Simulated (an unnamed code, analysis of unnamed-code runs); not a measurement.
# NbPO5 (P4/nmm), nudged elastic band: H turning about O (q = +1)

Wanted: path and barrier of a jump of H in NbPO5 (P4/nmm) at charge +1. The case: H turning about O, in a cell of 28 host atoms with 1 H put in.

Calculated with the unnamed code; plane-wave PAW DFT, PBEsol; nudged elastic band between two relaxed defect structures at fixed charge in a uniform background.

## Step 1: The starting structure

The cell holds 29 atoms: 4 Nb, 4 P, 20 O and 1 H. Cell: a = 7.627 Å, b = 7.627 Å, c = 9.119 Å, α = 53.3°, β = 53.3°, γ = 73.4°. It derives from NbPO5 (space group P4/nmm). Nearest the centre at fractional (0.765, 0.265, 0.735): H29 at 0.69 Å, O14 at 0.75 Å, Nb4 at 1.02 Å, O11 at 2.34 Å, O19 at 2.34 Å, O18 at 2.34 Å, O10 at 2.34 Å, Nb3 at 3.05 Å. The cell carries charge +1.

The cell's shortest repeat is 7.6 Å.

## Step 2: Relaxation of the start point, charge +1

The ends come first: from an unrelaxed start the top is counted from too high an energy, and the barrier comes out too low. Small random displacements break the symmetry of the ideal sites, so that the defect can distort if it gains by it. The charge of +1 is set by the electron count, and a uniform background keeps the cell neutral.

qp1.start/input.yaml

```yaml
crystal:
  lattice:
    - [0.0, 6.44834403, 4.0730392]
    - [6.44834403, 0.0, 4.0730392]
    - [6.44834403, 6.44834403, 0.0]
  atoms:
    - { symbol: Nb, position: [0.36070695, 0.86070695, 0.63929305] }
    - { symbol: Nb, position: [0.86070695, 0.36070695, 0.13929305] }
    - { symbol: Nb, position: [0.13929305, 0.63929305, 0.36070695] }
    - { symbol: Nb, position: [0.63929305, 0.13929305, 0.86070695] }
    - { symbol: P, position: [0.25, 0.25, 0.75] }
    - { symbol: P, position: [0.75, 0.75, 0.25] }
    - { symbol: P, position: [0.25, 0.25, 0.25] }
    - { symbol: P, position: [0.75, 0.75, 0.75] }
    - { symbol: O, position: [0.26061048, 0.45569416, 0.54430584] }
    - { symbol: O, position: [0.76061048, 0.95569416, 0.04430584] }
    - { symbol: O, position: [0.45569416, 0.26061048, 0.73938952] }
    - { symbol: O, position: [0.95569416, 0.76061048, 0.23938952] }
    - { symbol: O, position: [0.35644939, 0.85644939, 0.14355061] }
    - { symbol: O, position: [0.85644939, 0.35644939, 0.64355061] }
    - { symbol: O, position: [0.14355061, 0.64355061, 0.85644939] }
    - { symbol: O, position: [0.64355061, 0.14355061, 0.35644939] }
    - { symbol: O, position: [0.26061048, 0.45569416, 0.23938952] }
    - { symbol: O, position: [0.76061048, 0.95569416, 0.73938952] }
    - { symbol: O, position: [0.45569416, 0.26061048, 0.04430584] }
    - { symbol: O, position: [0.95569416, 0.76061048, 0.54430584] }
    - { symbol: O, position: [0.04430584, 0.23938952, 0.95569416] }
    - { symbol: O, position: [0.54430584, 0.73938952, 0.45569416] }
    - { symbol: O, position: [0.04430584, 0.23938952, 0.26061048] }
    - { symbol: O, position: [0.54430584, 0.73938952, 0.76061048] }
    - { symbol: O, position: [0.23938952, 0.04430584, 0.45569416] }
    - { symbol: O, position: [0.73938952, 0.54430584, 0.95569416] }
    - { symbol: O, position: [0.23938952, 0.04430584, 0.76061048] }
    - { symbol: O, position: [0.73938952, 0.54430584, 0.26061048] }
    - { symbol: H, position: [0.817966, 0.211169, 0.788831] }
total_charge: 1
basis:
  ecutwfc: 420
  xc_grid: 2
hamiltonian:
  xc: pbesol
kpoints:
  mp_grid: { grid: [1, 1, 1] }
scf:
  occupations: { method: fixed }
  max_iter: 100
output:
  forces: true
relax:
  f_tol: 0.015
  max_steps: 70
  random_displacement: { amplitude: 0.03, seed: 167 }
```

Run with:

```console
$ dft run input.yaml --threads 4 --pin off --max-ram 7536MiB --backend cpu --events-out ev --progress --plain --runs-dir out
```

Numbers of over 12 decimals in the logs are rounded to 6 here.

What it wrote:

```text
[... repeated set-up lines and file paths are left out, and long positions are rounded to six places ...]
The last accepted step is kept in <dir> (removed where the run ends without a failure and the disk answers)
Engine: dft, x86_64-unknown-linux-gnu
Pseudopotentials: kind: paw
Pseudopotential: Nb, paw, valence charge 13, recommended cutoff 420 eV (normal), Nb.paw
Pseudopotential: P, paw, valence charge 5, recommended cutoff 420 eV (normal), P.paw
Pseudopotential: O, paw, valence charge 6, recommended cutoff 420 eV (normal), O.paw
Pseudopotential: H, paw, valence charge 1, recommended cutoff 420 eV (normal), H.paw
Functional definition: PBEsol
  exchange = pbesol_x
  correlation = pbesol_c
Crystal: 29 atoms, lattice volume = 338.723 Å³
Basis set: ecut = 420 eV, 6633 PW (Γ), exchange–correlation on 108×108×128 points (8 copies of the dense FFT grid, shifted against one another)
Bands: 125, of which v1, the nominal top of the filled ones, is band 96 counted from 1 (95 counted from 0)
Symmetry: 1 space group operations
k-points: 1
Non-local potential: Nb, projectors of the file, l = 0: 3, l = 1: 2, l = 2: 2, l = 3: 1
Non-local potential: P, projectors of the file, l = 0: 2, l = 1: 2, l = 2: 2
Non-local potential: O, projectors of the file, l = 0: 2, l = 1: 2, l = 2: 1
Non-local potential: H, projectors of the file, l = 0: 2, l = 1: 1
PAW form: soft (Blöchl's): semilocal exchange-correlation on the pseudo side does not see the compensation charge
PAW frozen core: Nb, regenerated for the run's functional, and the local potential with it (the file was generated under x = pbe(κ = 0.804, μ = 0.219515), c = pbe(β = 0.066725))
PAW frozen core: P, regenerated for the run's functional, and the local potential with it (the file was generated under x = pbe(κ = 0.804, μ = 0.219515), c = pbe(β = 0.066725))
PAW frozen core: O, regenerated for the run's functional, and the local potential with it (the file was generated under x = pbe(κ = 0.804, μ = 0.219515), c = pbe(β = 0.066725))
PAW one-centre angular grid: Nb, 590 points (default); XC on 64 Gauss nodes
PAW one-centre angular grid: P, 110 points (default); XC on 64 Gauss nodes
PAW one-centre angular grid: O, 110 points (default); XC on 64 Gauss nodes
PAW one-centre angular grid: H, 110 points (default); XC on 64 Gauss nodes
Initial density: superposition of atomic densities (neutral atoms scaled as one to the charged cell's electrons: chi_scale 0, normalization atom), corrected by the library's trained network
Initial wavefunctions: pseudopotential atomic-orbital guess
Functional: x = pbesol(κ = 0.804, μ = 0.123457), c = pbesol(β = 0.046)
SCF iter   1: F=—  HF=-32195.273103 eV  |F-HF|=—  |Δ(HF+E_count)|=         —  Δρ=1.62e-2  dr2=9.28e-1  ethr=1.77e-3  ⟨swp⟩=5.0  Hψ=454  notcnv=0  defer=27
preconditioner: auto → Resta (q_TF=auto, 2.482 Å⁻¹)  ε∞=4.5  [insulator: Δε(μ)=2.202 eV  Ē_g=13.616 eV  n_scr=78 (ndim 8)  ℏωp=25.5 eV  f_vac=0.075  ε∞_Penn≈4.5]
SCF iter   2: F=—  HF=-32195.063909 eV  |F-HF|=—  |Δ(HF+E_count)|=   2.09e-1  Δρ=7.14e-3  dr2=1.35e-1  ethr=4.83e-4  ⟨swp⟩=3.0  Hψ=213  notcnv=0  defer=27
SCF iter   3: F=—  HF=-32195.035043 eV  |F-HF|=—  |Δ(HF+E_count)|=   2.89e-2  Δρ=3.54e-3  dr2=3.79e-2  ethr=7.05e-5  ⟨swp⟩=3.0  Hψ=197  notcnv=0  defer=22
automatic band count: iteration 3 solves 120 bands in place of 125: the levels show a gap, and the empty bands left out lie too high to hold charge; the band table lists the bands solved (type scf.n_extra_bands for more)
SCF iter   4: F=—  HF=-32195.025187 eV  |F-HF|=—  |Δ(HF+E_count)|=   9.86e-3  Δρ=1.31e-3  dr2=7.56e-3  ethr=1.97e-5  ⟨swp⟩=3.0  Hψ=207  notcnv=0  defer=22
SCF iter   5: F=—  HF=-32195.023832 eV  |F-HF|=—  |Δ(HF+E_count)|=   1.35e-3  Δρ=7.50e-4  dr2=1.99e-3  ethr=3.94e-6  ⟨swp⟩=3.0  Hψ=169  notcnv=0  defer=22
SCF iter   6: F=—  HF=-32195.023495 eV  |F-HF|=—  |Δ(HF+E_count)|=   3.37e-4  Δρ=2.81e-4  dr2=2.95e-4  ethr=1.04e-6  ⟨swp⟩=2.0  Hψ=205  notcnv=0  defer=22
SCF iter   7: F=—  HF=-32195.023526 eV  |F-HF|=—  |Δ(HF+E_count)|=   3.16e-5  Δρ=1.99e-4  dr2=1.41e-4  ethr=1.54e-7  ⟨swp⟩=3.0  Hψ=182  notcnv=0  defer=22
SCF iter   8: F=—  HF=-32195.023516 eV  |F-HF|=—  |Δ(HF+E_count)|=   1.04e-5  Δρ=5.21e-5  dr2=9.07e-6  ethr=7.35e-8  ⟨swp⟩=3.0  Hψ=177  notcnv=0  defer=22
SCF iter   9: F=-32195.023520 eV  HF=-32195.023520 eV  |F-HF|=5.27e-7  |Δ(HF+E_count)|=   4.25e-6  Δρ=3.12e-5  dr2=3.03e-6  ethr=2.93e-9  ⟨swp⟩=5.0  Hψ=389  notcnv=0
SCF 1 converged in 9 iterations: F = -32195.023520 eV  dr2 = 3.03e-6
  greatest PAW one-centre occupation: 0.998 electrons in one spin orbital (limit 2), on the Nb atom at site 0 (counted from 0), in its partial waves of l = 0
relax step   1: F+E_penalty+E_count = -32195.02351962 eV  Δ(F+E_penalty+E_count) = +0.000e0 eV  max|allowed force component| = 2.011e1 eV/Å  Δτ_max = 0.0000 Å  (9 SCF iters, dr2 threshold 5.63e-6 eV, accepted)
[... the SCF cycles and remarks between the steps are left out from here to the last step ...]
relax step   2: F+E_penalty+E_count = -32199.36555676 eV  Δ(F+E_penalty+E_count) = -4.342e0 eV  max|allowed force component| = 7.281e0 eV/Å  Δτ_max = 0.1927 Å  (8 SCF iters, dr2 threshold 1.00e-4 eV, accepted)
relax step   3: F+E_penalty+E_count = -32200.94576041 eV  Δ(F+E_penalty+E_count) = -1.580e0 eV  max|allowed force component| = 3.207e0 eV/Å  Δτ_max = 0.1948 Å  (7 SCF iters, dr2 threshold 1.00e-4 eV, accepted)
relax step   4: F+E_penalty+E_count = -32201.32240935 eV  Δ(F+E_penalty+E_count) = -3.766e-1 eV  max|allowed force component| = 2.231e0 eV/Å  Δτ_max = 0.2000 Å  (6 SCF iters, dr2 threshold 1.00e-4 eV, accepted)
relax step   5: F+E_penalty+E_count = -32201.70468029 eV  Δ(F+E_penalty+E_count) = -3.823e-1 eV  max|allowed force component| = 1.018e0 eV/Å  Δτ_max = 0.1933 Å  (6 SCF iters, dr2 threshold 1.00e-4 eV, accepted)
relax step   6: F+E_penalty+E_count = -32201.85476702 eV  Δ(F+E_penalty+E_count) = -1.501e-1 eV  max|allowed force component| = 7.979e-1 eV/Å  Δτ_max = 0.1941 Å  (6 SCF iters, dr2 threshold 1.00e-4 eV, accepted)
relax step   7: F+E_penalty+E_count = -32201.90637203 eV  Δ(F+E_penalty+E_count) = -5.161e-2 eV  max|allowed force component| = 3.531e-1 eV/Å  Δτ_max = 0.2000 Å  (6 SCF iters, dr2 threshold 1.00e-4 eV, accepted)
relax step   8: F+E_penalty+E_count = -32201.92802040 eV  Δ(F+E_penalty+E_count) = -2.165e-2 eV  max|allowed force component| = 9.795e-1 eV/Å  Δτ_max = 0.1951 Å  (6 SCF iters, dr2 threshold 2.44e-5 eV, accepted)
[...]
relax step  20: F+E_penalty+E_count = -32201.97302085 eV  Δ(F+E_penalty+E_count) = -8.154e-5 eV  max|allowed force component| = 2.881e-2 eV/Å  Δτ_max = 0.0313 Å  (7 SCF iters, accepted)
relax step  21: F+E_penalty+E_count = -32201.97195515 eV  Δ(F+E_penalty+E_count) = +1.066e-3 eV  max|allowed force component| = 1.977e-1 eV/Å  Δτ_max = 0.1268 Å  (8 SCF iters, dr2 threshold 8.30e-7 eV, rejected (line search))
relax step  22: F+E_penalty+E_count = -32201.97425548 eV  Δ(F+E_penalty+E_count) = -1.235e-3 eV  max|allowed force component| = 4.561e-2 eV/Å  Δτ_max = 0.0634 Å  (8 SCF iters, accepted)
relax step  23: F+E_penalty+E_count = -32201.97478837 eV  Δ(F+E_penalty+E_count) = -5.329e-4 eV  max|allowed force component| = 7.572e-2 eV/Å  Δτ_max = 0.0573 Å  (6 SCF iters, dr2 threshold 2.08e-6 eV, accepted)
relax step  24: F+E_penalty+E_count = -32201.97541757 eV  Δ(F+E_penalty+E_count) = -6.292e-4 eV  max|allowed force component| = 8.846e-2 eV/Å  Δτ_max = 0.0213 Å  (5 SCF iters, dr2 threshold 5.73e-6 eV, accepted)
relax step  25: F+E_penalty+E_count = -32201.97711183 eV  Δ(F+E_penalty+E_count) = -1.694e-3 eV  max|allowed force component| = 1.149e-1 eV/Å  Δτ_max = 0.0630 Å  (6 SCF iters, dr2 threshold 7.83e-6 eV, accepted)
relax step  26: F+E_penalty+E_count = -32201.97754720 eV  Δ(F+E_penalty+E_count) = -4.354e-4 eV  max|allowed force component| = 7.720e-2 eV/Å  Δτ_max = 0.0206 Å  (4 SCF iters, dr2 threshold 1.32e-5 eV, accepted)
relax step  27: F+E_penalty+E_count = -32201.97859893 eV  Δ(F+E_penalty+E_count) = -1.052e-3 eV  max|allowed force component| = 2.637e-2 eV/Å  Δτ_max = 0.0214 Å  (5 SCF iters, dr2 threshold 2.69e-6 eV, accepted)
relax step  28: F+E_penalty+E_count = -32201.97874531 eV  Δ(F+E_penalty+E_count) = -1.464e-4 eV  max|allowed force component| = 2.267e-2 eV/Å  Δτ_max = 0.0112 Å  (7 SCF iters, accepted)
SCF iter   1: F=—  HF=-32201.978882 eV  |F-HF|=—  |Δ(HF+E_count)|=         —  Δρ=2.40e-4  dr2=8.59e-5  ethr=4.87e-7  ⟨swp⟩=4.0  Hψ=246  notcnv=0  defer=22
automatic band count: iteration 1 solves 120 bands in place of 125: the levels show a gap, and the empty bands left out lie too high to hold charge; the band table lists the bands solved (type scf.n_extra_bands for more)
SCF iter   2: F=—  HF=-32201.978846 eV  |F-HF|=—  |Δ(HF+E_count)|=   3.59e-5  Δρ=1.31e-4  dr2=2.67e-5  ethr=4.47e-8  ⟨swp⟩=2.0  Hψ=173  notcnv=0  defer=21
SCF iter   3: F=—  HF=-32201.978844 eV  |F-HF|=—  |Δ(HF+E_count)|=   1.75e-6  Δρ=7.51e-5  dr2=1.99e-5  ethr=1.39e-8  ⟨swp⟩=2.0  Hψ=163  notcnv=0  defer=21
SCF iter   4: F=—  HF=-32201.978841 eV  |F-HF|=—  |Δ(HF+E_count)|=   3.22e-6  Δρ=1.38e-5  dr2=5.30e-7  ethr=1.03e-8  ⟨swp⟩=2.0  Hψ=160  notcnv=0  defer=21
SCF iter   5: F=—  HF=-32201.978841 eV  |F-HF|=—  |Δ(HF+E_count)|=   2.73e-8  Δρ=6.85e-6  dr2=1.44e-7  ethr=5.21e-11  ⟨swp⟩=6.0  Hψ=427  notcnv=0
SCF iter   6: F=-32201.978841 eV  HF=-32201.978841 eV  |F-HF|=2.08e-8  |Δ(HF+E_count)|=   2.68e-8  Δρ=3.30e-6  dr2=4.34e-8  ethr=5.21e-11  ⟨swp⟩=5.0  Hψ=374  notcnv=0
SCF 29 converged in 6 iterations: F = -32201.978841 eV  dr2 = 4.34e-8
relax step  29: F+E_penalty+E_count = -32201.97884093 eV  Δ(F+E_penalty+E_count) = -9.561e-5 eV  max|allowed force component| = 1.030e-2 eV/Å  Δτ_max = 0.0042 Å  (6 SCF iters, accepted)
SCF converged after 6 iterations
Free energy (F): -32201.978841 eV
Harris-Foulkes:  -32201.978841 eV  (|F-HF|=2.08e-8)
Internal energy: -32201.978841 eV  (E = F + TS)
E sigma→0 (E₀):  -32201.978841 eV
Fermi energy:    5.652314 eV
--- Per-component energies (eV) ---
  E_band       = -1218.205026
  E_kinetic    = 5403.212509
  E_local      = -12872.238728  (includes V_loc(G=0)·N_el)
  E_nonlocal   = 1553.237143
  E_hartree    = 4419.925436
  E_xc         = -2399.248941
  E_vxc        = -2961.972337  (∫ρ·V_xc dr)
  E_paw        = -17334.952333  (= ΣΔE_a)
  E_vpaw       = -1180.344229  (= ΣTr[D̂ρ^β])
  E_aug_tail   = 0.048472  (compensation charges beyond the density's cutoff)
  E_ewald      = -10973.607378
  E_core_change = 1.644978  (= ΣΔE_core)
  E_smearing   = -0.000000  (= −TS)
  E_closure    = -0.000000  (closes the sum)
  E_deformation_potential = 14.363884  (in the stress; not in F)
  Σ components = -32201.978841   (vs F -32201.978841, Δ=0.00e0)
--- Forces (eV/Å), atoms counted from 1 ---
  atom   1  Nb    -0.00038787     0.00025988     0.00057110
  atom   2  Nb    -0.00064454    -0.00568155    -0.00162273
  atom   3  Nb    -0.00541340    -0.00121435     0.00021906
  atom   4  Nb     0.00375707     0.00034348    -0.00435122
  atom   5  P      0.00075821    -0.01029658    -0.00284626
  atom   6  P      0.00099391     0.00858456    -0.00298260
  atom   7  P     -0.00351591     0.00000512    -0.00147511
  atom   8  P     -0.00182033    -0.00443184    -0.00566423
  atom   9  O     -0.00403373     0.00170072     0.00060635
  atom  10  O     -0.00060733    -0.00464380     0.00331917
  atom  11  O      0.00134682     0.00525166     0.00330145
  atom  12  O      0.00086395    -0.00142158     0.00047455
  atom  13  O     -0.00156991    -0.00026210    -0.00406620
  atom  14  O      0.00086984    -0.00209017     0.00432002
  atom  15  O      0.00111637     0.00005458     0.00185502
  atom  16  O      0.00041108     0.00054200     0.00019657
  atom  17  O      0.00324346    -0.00086907     0.00253093
  atom  18  O      0.00055143    -0.00018572     0.00047925
  atom  19  O     -0.00396832    -0.00002381     0.00228650
  atom  20  O      0.00182733     0.00092281     0.00258891
  atom  21  O      0.00443181     0.00645324    -0.00161430
  atom  22  O      0.00096317    -0.00467934     0.00010647
  atom  23  O      0.00063367     0.00207155    -0.00003510
  atom  24  O     -0.00190123    -0.00053524     0.00176353
  atom  25  O      0.00378881     0.00134409    -0.00031638
  atom  26  O     -0.00100701     0.00624184    -0.00133163
  atom  27  O     -0.00140821     0.00060608     0.00173730
  atom  28  O     -0.00068952    -0.00008334     0.00120237
  atom  29  H      0.00139682     0.00209467    -0.00106756
  max |Σ_I F_I| component: 1.85e-4 eV/Å
--- Relaxed structure (29 steps of the walk, 28 accepted, 0 SCFs on fresh bases) ---
  F+E_penalty+E_count = -32201.97884093 eV   max|allowed force component| = 1.030e-2 eV/Å
  atoms:
    - { symbol: Nb, position: [0.352851, 0.850718, 0.644042] }
    - { symbol: Nb, position: [0.853578, 0.353755, 0.143136] }
    - { symbol: Nb, position: [0.147668, 0.644603, 0.348399] }
    - { symbol: Nb, position: [0.619373, 0.117422, 0.875199] }
    - { symbol: P, position: [0.251442, 0.251547, 0.740417] }
    - { symbol: P, position: [0.745404, 0.739613, 0.255418] }
    - { symbol: P, position: [0.242995, 0.241759, 0.253757] }
    - { symbol: P, position: [0.750765, 0.747831, 0.744716] }
    - { symbol: O, position: [0.276121, 0.452620, 0.524850] }
    - { symbol: O, position: [0.756720, 0.935505, 0.045812] }
    - { symbol: O, position: [0.446419, 0.260087, 0.748056] }
    - { symbol: O, position: [0.947174, 0.754431, 0.251098] }
    - { symbol: O, position: [0.368882, 0.864323, 0.135484] }
    - { symbol: O, position: [0.859565, 0.341822, 0.689604] }
    - { symbol: O, position: [0.139226, 0.634181, 0.859974] }
    - { symbol: O, position: [0.642210, 0.135777, 0.349597] }
    - { symbol: O, position: [0.241787, 0.452937, 0.242617] }
    - { symbol: O, position: [0.752161, 0.961222, 0.730471] }
    - { symbol: O, position: [0.453398, 0.245415, 0.054292] }
    - { symbol: O, position: [0.963255, 0.751088, 0.545592] }
    - { symbol: O, position: [0.035266, 0.254849, 0.932003] }
    - { symbol: O, position: [0.537202, 0.735683, 0.454615] }
    - { symbol: O, position: [0.046672, 0.226868, 0.253491] }
    - { symbol: O, position: [0.550573, 0.734359, 0.750537] }
    - { symbol: O, position: [0.229264, 0.043405, 0.463066] }
    - { symbol: O, position: [0.734710, 0.552243, 0.956361] }
    - { symbol: O, position: [0.248097, 0.039667, 0.758859] }
    - { symbol: O, position: [0.744070, 0.527381, 0.272151] }
    - { symbol: H, position: [0.888746, 0.332870, 0.786188] }
```

Wall time 40 s (4 threads of AMD EPYC 7R13 (Zen 3), shared host); peak memory 0.57 GiB; 2.2 min of CPU time.

The steps of the relaxation (22 of 29):

```csv
step,energy less that of the first step (eV),largest force component (eV/Å)
1,0.0000,20.1114
2,-4.3420,7.2815
4,-6.2989,2.2306
5,-6.6812,1.0180
6,-6.8312,0.7979
8,-6.9045,0.9795
9,-6.9056,0.7723
10,-6.9474,0.2316
12,-6.9493,0.0156
13,-6.9494,0.0150
14,-6.9494,0.0059
16,-6.9494,0.0019
17,-6.9494,0.0024
18,-6.9494,0.0044
20,-6.9495,0.0288
21,-6.9484,0.1977
22,-6.9507,0.0456
24,-6.9519,0.0885
25,-6.9536,0.1149
26,-6.9540,0.0772
28,-6.9552,0.0227
29,-6.9553,0.0103
```

Relaxation step 21 was tried and not accepted.

The atoms that moved most (Å, from the sites as typed, ahead of the random displacement, the mean shift of all atoms taken out):

```csv
atom,dx,dy,dz,length
H29,0.769,0.433,0.787,1.182
O14,0.204,0.311,-0.044,0.374
O21,-0.052,-0.217,0.029,0.225
Nb4,-0.046,-0.041,-0.167,0.179
O9,-0.144,-0.032,0.053,0.157
O10,-0.119,-0.022,-0.095,0.154
O17,0.004,-0.107,-0.085,0.137
O23,-0.125,-0.037,-0.039,0.136
```

The relaxed structure:

```xyz
29
Lattice="0.0000 6.4483 4.0730 6.4483 0.0000 4.0730 6.4483 6.4483 0.0000" Properties=species:S:1:pos:R:3 pbc="T T T"
Nb    9.6387    6.4283    4.9022
Nb    3.2041    6.4272    4.9175
Nb    6.4032    3.1988    3.2270
Nb    6.4008    9.6375    3.0010
P     6.3965    6.3958    2.0487
P     6.4163    6.4536    6.0485
P     3.1953    3.2032    1.9744
P     9.6245    9.6434    6.1038
O     6.3031    5.1649    2.9682
O     6.3279    5.1750    6.8925
O     6.5009    7.7024    2.8776
O     6.4840    7.7269    6.9307
O     6.4471    3.2523    5.0229
O     6.6510    9.9896    4.8933
O     9.6348    6.4432    3.1501
O     3.1299    6.3955    3.1688
O     4.4852    3.1236    2.8296
O    10.9086    9.5605    6.9787
O     1.9326    3.2738    2.8463
O     8.3614    9.7296    6.9826
O     7.6532    6.2373    1.1817
O     7.6754    6.3956    5.1845
O     3.0975    1.9356    1.1141
O     9.5751    8.3900    5.2336
O     3.2659    4.4644    1.1106
O     9.7280   10.9046    5.2418
O     5.1492    6.4932    1.1721
O     5.1557    6.5529    5.1787
H     7.2161   10.8005    4.9757
```

Neighbours of H29 at the end:

```csv
atom,distance (Å)
O14,0.992
O21,1.955
O9,2.400
Nb4,2.432
O10,2.473
P5,2.482
O26,2.528
O20,2.547
```

Read from the output:

* free energy: -32201.9788 eV
* largest move from the ideal geometry of this structure, a common shift of the far atoms taken out: 1.238 Å

The relaxation gained 6.955 eV and ended with a largest force component of 0.010 eV/Å.

(Part 1 of 4 ends here.)

[Logs are printed without paths, hosts, clocks, repeated set-up lines and the standing remarks that a program may print on its own settings, such as how far it seeks lower states.]

[Hosts, paths, dates, database ids (printed as entryN), source tags and the programs' standing remarks are cut or masked in the printed files.]
